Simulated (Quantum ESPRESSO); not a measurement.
# Collinear magnetic orders of CrTe2 with Quantum ESPRESSO, part 2 of 2

Wanted: the moments of CrTe2 and the energy of each order that was tried.

Quantum ESPRESSO 7.5; PBEsol; plane waves with GBRV 1.5 PBEsol potentials, no spin-orbit coupling.

So far, absolute magnetization (μB): step 2 (start 1: ferro +) 3.48.

## Step 3: Run 2, typed as antiferro q=(0,1/2,0) +−

The cell is doubled to 6 atoms to hold this order. The wavevector q is in fractions of the reciprocal vectors of the crystal's primitive cell, as the cells of these inputs are built from it; moments change sign between cells as cos(2π q·R).

Contents of pw.in:

```
&CONTROL
  calculation = 'scf'
  prefix = 'pwscf'
  outdir = './tmp'
  pseudo_dir = './pseudo'
  disk_io = 'nowf'
/
&SYSTEM
  ibrav = 0
  celldm(1) = 8
  nat = 6
  ntyp = 3
  ecutwfc = 40
  ecutrho = 280
  nbnd = 36
  occupations = 'smearing'
  smearing = 'fd'
  degauss = 0.00734986
  nspin = 2
  starting_magnetization(1) = 0.2143
  starting_magnetization(2) = -0.2143
  starting_magnetization(3) = 0
/
&ELECTRONS
  conv_thr = 1.2d-08
  electron_maxstep = 150
  mixing_beta = 0.3
/
ATOMIC_SPECIES
Cr1    51.9961 cr_pbesol_v1.5.uspp.F.UPF
Cr2    51.9961 cr_pbesol_v1.5.uspp.F.UPF
Te    127.6000 te_pbesol_v1.uspp.F.UPF
CELL_PARAMETERS alat
   0.9125628217029    0.0000000000000    0.0000000000000
  -0.9125628217265    1.5806051723159    0.0000000000000
   0.0000000000000    0.0000000000000    1.4644322082627
ATOMIC_POSITIONS crystal
Cr1     0.0000000000    0.0000000000    0.5000000000
Cr2     0.0000000000    0.5000000000    0.5000000000
Te      0.3333333300    0.3333333350    0.2521245300
Te      0.3333333300    0.8333333350    0.2521245300
Te      0.6666666700    0.1666666650    0.7478754700
Te      0.6666666700    0.6666666650    0.7478754700
K_POINTS automatic
10 5 6 0 0 0
```

Launch:

```bash
OMP_NUM_THREADS=1 mpirun -n 4 pw.x -nk 4 -in pw.in > pw.out
```

The program printed:

```text
[banner, memory and clock lines left out]
Program PWSCF v.7.5 starts

     Message from routine setup:
     using ibrav=0 with symmetry is DISCOURAGED, use correct ibrav instead

     bravais-lattice index     =            0
     lattice parameter (alat)  =       8.0000  a.u.
     unit-cell volume          =    1081.4972 (a.u.)^3
     number of atoms/cell      =            6
     number of atomic types    =            3
     number of electrons       =        52.00
     number of Kohn-Sham states=           36
     kinetic-energy cutoff     =      40.0000  Ry
     charge density cutoff     =     280.0000  Ry
     scf convergence threshold =      1.2E-08
     mixing beta               =       0.3000
     number of iterations used =            8  plain     mixing
     Exchange-correlation= SLA  PW   PSX  PSC
                           (   1   4  10   8   0   0   0)

     celldm(1)=   8.000000  celldm(2)=   0.000000  celldm(3)=   0.000000
     celldm(4)=   0.000000  celldm(5)=   0.000000  celldm(6)=   0.000000

     crystal axes: (cart. coord. in units of alat)
               a(1) = (   0.912563   0.000000   0.000000 )
               a(2) = (  -0.912563   1.580605   0.000000 )
               a(3) = (   0.000000   0.000000   1.464432 )

     reciprocal axes: (cart. coord. in units 2 pi/alat)
               b(1) = (  1.095815  0.632669 -0.000000 )
               b(2) = (  0.000000  0.632669  0.000000 )
               b(3) = (  0.000000 -0.000000  0.682859 )

     PseudoPot. # 1 for Cr read from file:
     cr_pbesol_v1.5.uspp.F.UPF
     Pseudo is Ultrasoft + core correction, Zval = 14.0

     PseudoPot. # 2 for Cr read from file:
     cr_pbesol_v1.5.uspp.F.UPF
     Pseudo is Ultrasoft + core correction, Zval = 14.0

     PseudoPot. # 3 for Te read from file:
     te_pbesol_v1.uspp.F.UPF
     Pseudo is Ultrasoft + core correction, Zval =  6.0

     atomic species   valence    mass     pseudopotential
     Cr1              14.00    51.99610     Cr( 1.00)
     Cr2              14.00    51.99610     Cr( 1.00)
     Te                6.00   127.60000     Te( 1.00)

     Starting magnetic structure
     atomic species   magnetization
     Cr1             0.214
     Cr2            -0.214
     Te              0.000

      4 Sym. Ops., with inversion, found

   Cartesian axes

     site n.     atom                  positions (alat units)
         1        Cr1    tau(   1) = (   0.0000000   0.0000000   0.7322161  )
         2        Cr2    tau(   2) = (  -0.4562814   0.7903026   0.7322161  )
         3        Te     tau(   3) = (  -0.0000000   0.5268684   0.3692193  )
         4        Te     tau(   4) = (  -0.4562814   1.3171710   0.3692193  )
         5        Te     tau(   5) = (   0.4562814   0.2634342   1.0952129  )
         6        Te     tau(   6) = (   0.0000000   1.0537368   1.0952129  )

     number of k points=    96  Fermi-Dirac smearing, width (Ry)=  0.0073
                       cart. coord. in units 2pi/alat
        k(    1) = (   0.0000000   0.0000000   0.0000000), wk =   0.0033333
        k(    2) = (   0.0000000   0.0000000   0.1138098), wk =   0.0066667
        k(    3) = (   0.0000000   0.0000000   0.2276195), wk =   0.0066667
        k(    4) = (   0.0000000   0.0000000  -0.3414293), wk =   0.0033333
        k(    5) = (   0.0000000   0.1265338   0.0000000), wk =   0.0066667
        [... 91 further k-points ...]

     Dense  grid:    85667 G-vectors     FFT dimensions: (  40,  80,  64)

     Smooth grid:    36985 G-vectors     FFT dimensions: (  30,  60,  48)

     Generating pointlists ...
     new r_m :   0.2639 (alat units)  2.1114 (a.u.) for type    1
     new r_m :   0.2639 (alat units)  2.1114 (a.u.) for type    2
     new r_m :   0.2639 (alat units)  2.1114 (a.u.) for type    3

     Initial potential from superposition of free atoms

     starting charge      49.9992, renormalised to      52.0000

     negative rho (up, down):  1.588E-03 1.588E-03
     Starting wfcs are   36 randomized atomic wfcs

     Self-consistent Calculation

     iteration #  1     ecut=    40.00 Ry     beta= 0.30
     Davidson diagonalization with overlap
     ethr =  1.00E-02,  avg # of iterations =  4.4

     negative rho (up, down):  1.693E-03 1.693E-03

     total energy              =    -456.36637021 Ry
     estimated scf accuracy    <       0.96955866 Ry

     total magnetization       =    -0.00 Bohr mag/cell
     absolute magnetization    =     5.29 Bohr mag/cell

     iteration #  2     ecut=    40.00 Ry     beta= 0.30
     Davidson diagonalization with overlap
     ethr =  1.86E-03,  avg # of iterations =  2.1

     negative rho (up, down):  1.560E-03 1.560E-03

     total energy              =    -456.33417255 Ry
     estimated scf accuracy    <       1.91318758 Ry

     total magnetization       =    -0.00 Bohr mag/cell
     absolute magnetization    =     6.12 Bohr mag/cell

     [... further iterations left out ...]

     iteration # 13     ecut=    40.00 Ry     beta= 0.30
     Davidson diagonalization with overlap
     ethr =  1.58E-10,  avg # of iterations =  3.9

     negative rho (up, down):  1.760E-03 1.760E-03

     total energy              =    -456.56490893 Ry
     estimated scf accuracy    <       0.00000002 Ry

     total magnetization       =     0.00 Bohr mag/cell
     absolute magnetization    =     6.31 Bohr mag/cell

     iteration # 14     ecut=    40.00 Ry     beta= 0.30
     Davidson diagonalization with overlap
     ethr =  4.12E-11,  avg # of iterations =  2.1

     negative rho (up, down):  1.760E-03 1.760E-03

     Magnetic moment per site  (integrated on atomic sphere of radius R)
     atom   1 (R=0.264)  charge= 12.4946  magn=  2.6660
     atom   2 (R=0.264)  charge= 12.4946  magn= -2.6660
     atom   3 (R=0.264)  charge=  3.1467  magn=  0.0315
     atom   4 (R=0.264)  charge=  3.1467  magn= -0.0315
     atom   5 (R=0.264)  charge=  3.1467  magn= -0.0315
     atom   6 (R=0.264)  charge=  3.1467  magn=  0.0315

     End of self-consistent calculation

     Number of k-points >= 100: set verbosity='high' to print the bands.

     the Fermi energy is     7.3386 ev

!    total energy              =    -456.56490900 Ry
     estimated scf accuracy    <          7.4E-09 Ry
     smearing contrib. (-TS)   =      -0.00943811 Ry
     internal energy E=F+TS    =    -456.55547089 Ry

     The total energy is F=E-TS. E is the sum of the following terms:
     one-electron contribution =    -300.26814916 Ry
     hartree contribution      =     167.00548383 Ry
     xc contribution           =    -101.95917549 Ry
     ewald contribution        =    -221.33363008 Ry

     total magnetization       =    -0.00 Bohr mag/cell
     absolute magnetization    =     6.31 Bohr mag/cell

     convergence has been achieved in  14 iterations
```

It took 4 min on 4 MPI ranks of Intel Xeon at 2.70GHz, shared host; peak memory 1.3 GiB.

Spin moment in the atom's sphere by atom:

```tsv
atom	spin moment in the atom's sphere (μB)
Cr1	2.67
Cr2	-2.67
Te3	0.03
Te4	-0.03
Te5	-0.03
Te6	0.03
```

Numbers from this step:

```yaml
smearing_term_ts: 0.1284 eV
magnetization: 0 μB
absolute_magnetization: 6.31 μB
final_state: antiferromagnetic
```

## Step 4: Start 3: antiferro q=(0,0,1/2) +−

The cell is doubled to 6 atoms to hold this order.

Contents of pw.in:

```
&CONTROL
  calculation = 'scf'
  prefix = 'pwscf'
  outdir = './tmp'
  pseudo_dir = './pseudo'
  disk_io = 'nowf'
/
&SYSTEM
  ibrav = 0
  celldm(1) = 8
  nat = 6
  ntyp = 3
  ecutwfc = 40
  ecutrho = 280
  nbnd = 36
  occupations = 'smearing'
  smearing = 'fd'
  degauss = 0.00734986
  nspin = 2
  starting_magnetization(1) = 0.2143
  starting_magnetization(2) = -0.2143
  starting_magnetization(3) = 0
/
&ELECTRONS
  conv_thr = 1.2d-08
  electron_maxstep = 150
  mixing_beta = 0.3
/
ATOMIC_SPECIES
Cr1    51.9961 cr_pbesol_v1.5.uspp.F.UPF
Cr2    51.9961 cr_pbesol_v1.5.uspp.F.UPF
Te    127.6000 te_pbesol_v1.uspp.F.UPF
CELL_PARAMETERS alat
   0.9125628217029    0.0000000000000    0.0000000000000
  -0.4562814108632    0.7903025861580    0.0000000000000
   0.0000000000000    0.0000000000000    2.9288644165255
ATOMIC_POSITIONS crystal
Cr1     0.0000000000    0.0000000000    0.2500000000
Cr2     0.0000000000    0.0000000000    0.7500000000
Te      0.3333333300    0.6666666700    0.1260622650
Te      0.3333333300    0.6666666700    0.6260622650
Te      0.6666666700    0.3333333300    0.3739377350
Te      0.6666666700    0.3333333300    0.8739377350
K_POINTS automatic
10 10 3 0 0 0
```

The program printed:

```text
     [... lines left out ...]
Program PWSCF v.7.5 starts
     [... lines left out ...]
     number of atoms/cell      =            6
     [... lines left out ...]
     number of electrons       =        52.00
     number of Kohn-Sham states=           36
     kinetic-energy cutoff     =      40.0000  Ry
     charge density cutoff     =     280.0000  Ry
     scf convergence threshold =      1.2E-08
     [... lines left out ...]
     12 Sym. Ops., with inversion, found ( 6 have fractional translation)
     [... lines left out ...]
     number of k points=    36  Fermi-Dirac smearing, width (Ry)=  0.0073
     [... lines left out ...]
     iteration # 17     ecut=    40.00 Ry     beta= 0.30
     [... lines left out ...]
     Magnetic moment per site  (integrated on atomic sphere of radius R)
     atom   1 (R=0.264)  charge= 12.4961  magn=  2.7728
     atom   2 (R=0.264)  charge= 12.4961  magn= -2.7728
     atom   3 (R=0.264)  charge=  3.1473  magn= -0.1440
     atom   4 (R=0.264)  charge=  3.1473  magn=  0.1440
     atom   5 (R=0.264)  charge=  3.1473  magn= -0.1440
     atom   6 (R=0.264)  charge=  3.1473  magn=  0.1440
     [... lines left out ...]
     the Fermi energy is     7.3233 ev
!    total energy              =    -456.57524879 Ry
     estimated scf accuracy    <          8.4E-10 Ry
     smearing contrib. (-TS)   =      -0.00863197 Ry
     [... lines left out ...]
     total magnetization       =     0.00 Bohr mag/cell
     absolute magnetization    =     7.00 Bohr mag/cell
     convergence has been achieved in  17 iterations
```

Run time: 1.9 min. Hardware: 4 MPI ranks; peak memory 0.99 GiB.

Spin moment in the atom's sphere by atom:

```tsv
atom	spin moment in the atom's sphere (μB)
Cr1	2.77
Cr2	-2.77
Te3	-0.14
Te4	0.14
Te5	-0.14
Te6	0.14
```

Read from the output:

| Item | Value |
| --- | --- |
| smearing term TS | 0.1174 eV |
| magnetization | 0 μB |
| absolute magnetization | 7 μB |
| final state | antiferromagnetic |

## Step 5: The states side by side

An order is kept where moments of 0.15 μB or more survive with the typed signs; meshes match where a doubled cell samples the same k points as the first cell.

Orders:

```tsv
start	final state	typed order kept	energy over the lowest (meV a seeded atom)	largest site moment (μB)	net moment (μB a cell of the first run)	mesh matched	CPU time (s)
ferro +	ferromagnetic	yes	0	2.732	2.45	yes	150.5
antiferro q=(0,1/2,0) +-	antiferromagnetic	yes	78.33	2.666	0	yes	965.7
antiferro q=(0,0,1/2) +-	antiferromagnetic	yes	7.993	2.773	0	yes	456.8
```

## Step 6: A Heisenberg model

E = −Σ J e·e over ordered pairs of unit vectors, so each pair counts twice. As many shells are taken as there are differences of energy, so the couplings are solved for and no residual tests the model; further shells are folded in, and shells whose pairs keep their relative signs in all orders cancel and are not probed. Couplings from the energies:

```tsv
pair	distance (Å)	neighbours an atom	J (meV)
Cr-Cr	3.863	6	9.792
Cr-Cr	6.2	2	1.998
```

## Step 7: Summary of results

| Quantity | Value |
| --- | --- |
| lowest state found | ferromagnetic (from ferro +) |
| largest site moment | 2.73 μB |
| next state with moments | antiferromagnetic, 7.99 meV a seeded atom higher |
| J of the weightiest shell (Cr-Cr, 3.86 Å; E = −Σ J e·e, ordered pairs) | 9.79 meV |

What this shows: The largest moment changes by 3.9 % between the kept orders, as for well localised moments. Only these 3 starts were compared; other wavevectors, canted and longer-period orders were not. Energies are free energies at an electronic temperature of 1160 K, which lowers moments and differences where the moments are itinerant.

[Logs and program files are shortened in this print: banners, set-up blocks, solver, clock and traceback lines can be left out without a mark of their own.]

[Logs are printed without paths, hosts, clocks, repeated set-up lines and the standing remarks that a program may print on its own settings, such as how far it seeks lower states.]

[Hosts, paths, dates, database ids (printed as entryN), source tags and the programs' standing remarks are cut or masked in the printed files.]

[Where a cell is said to come from a database of computed structures, the database is the Materials Project.]
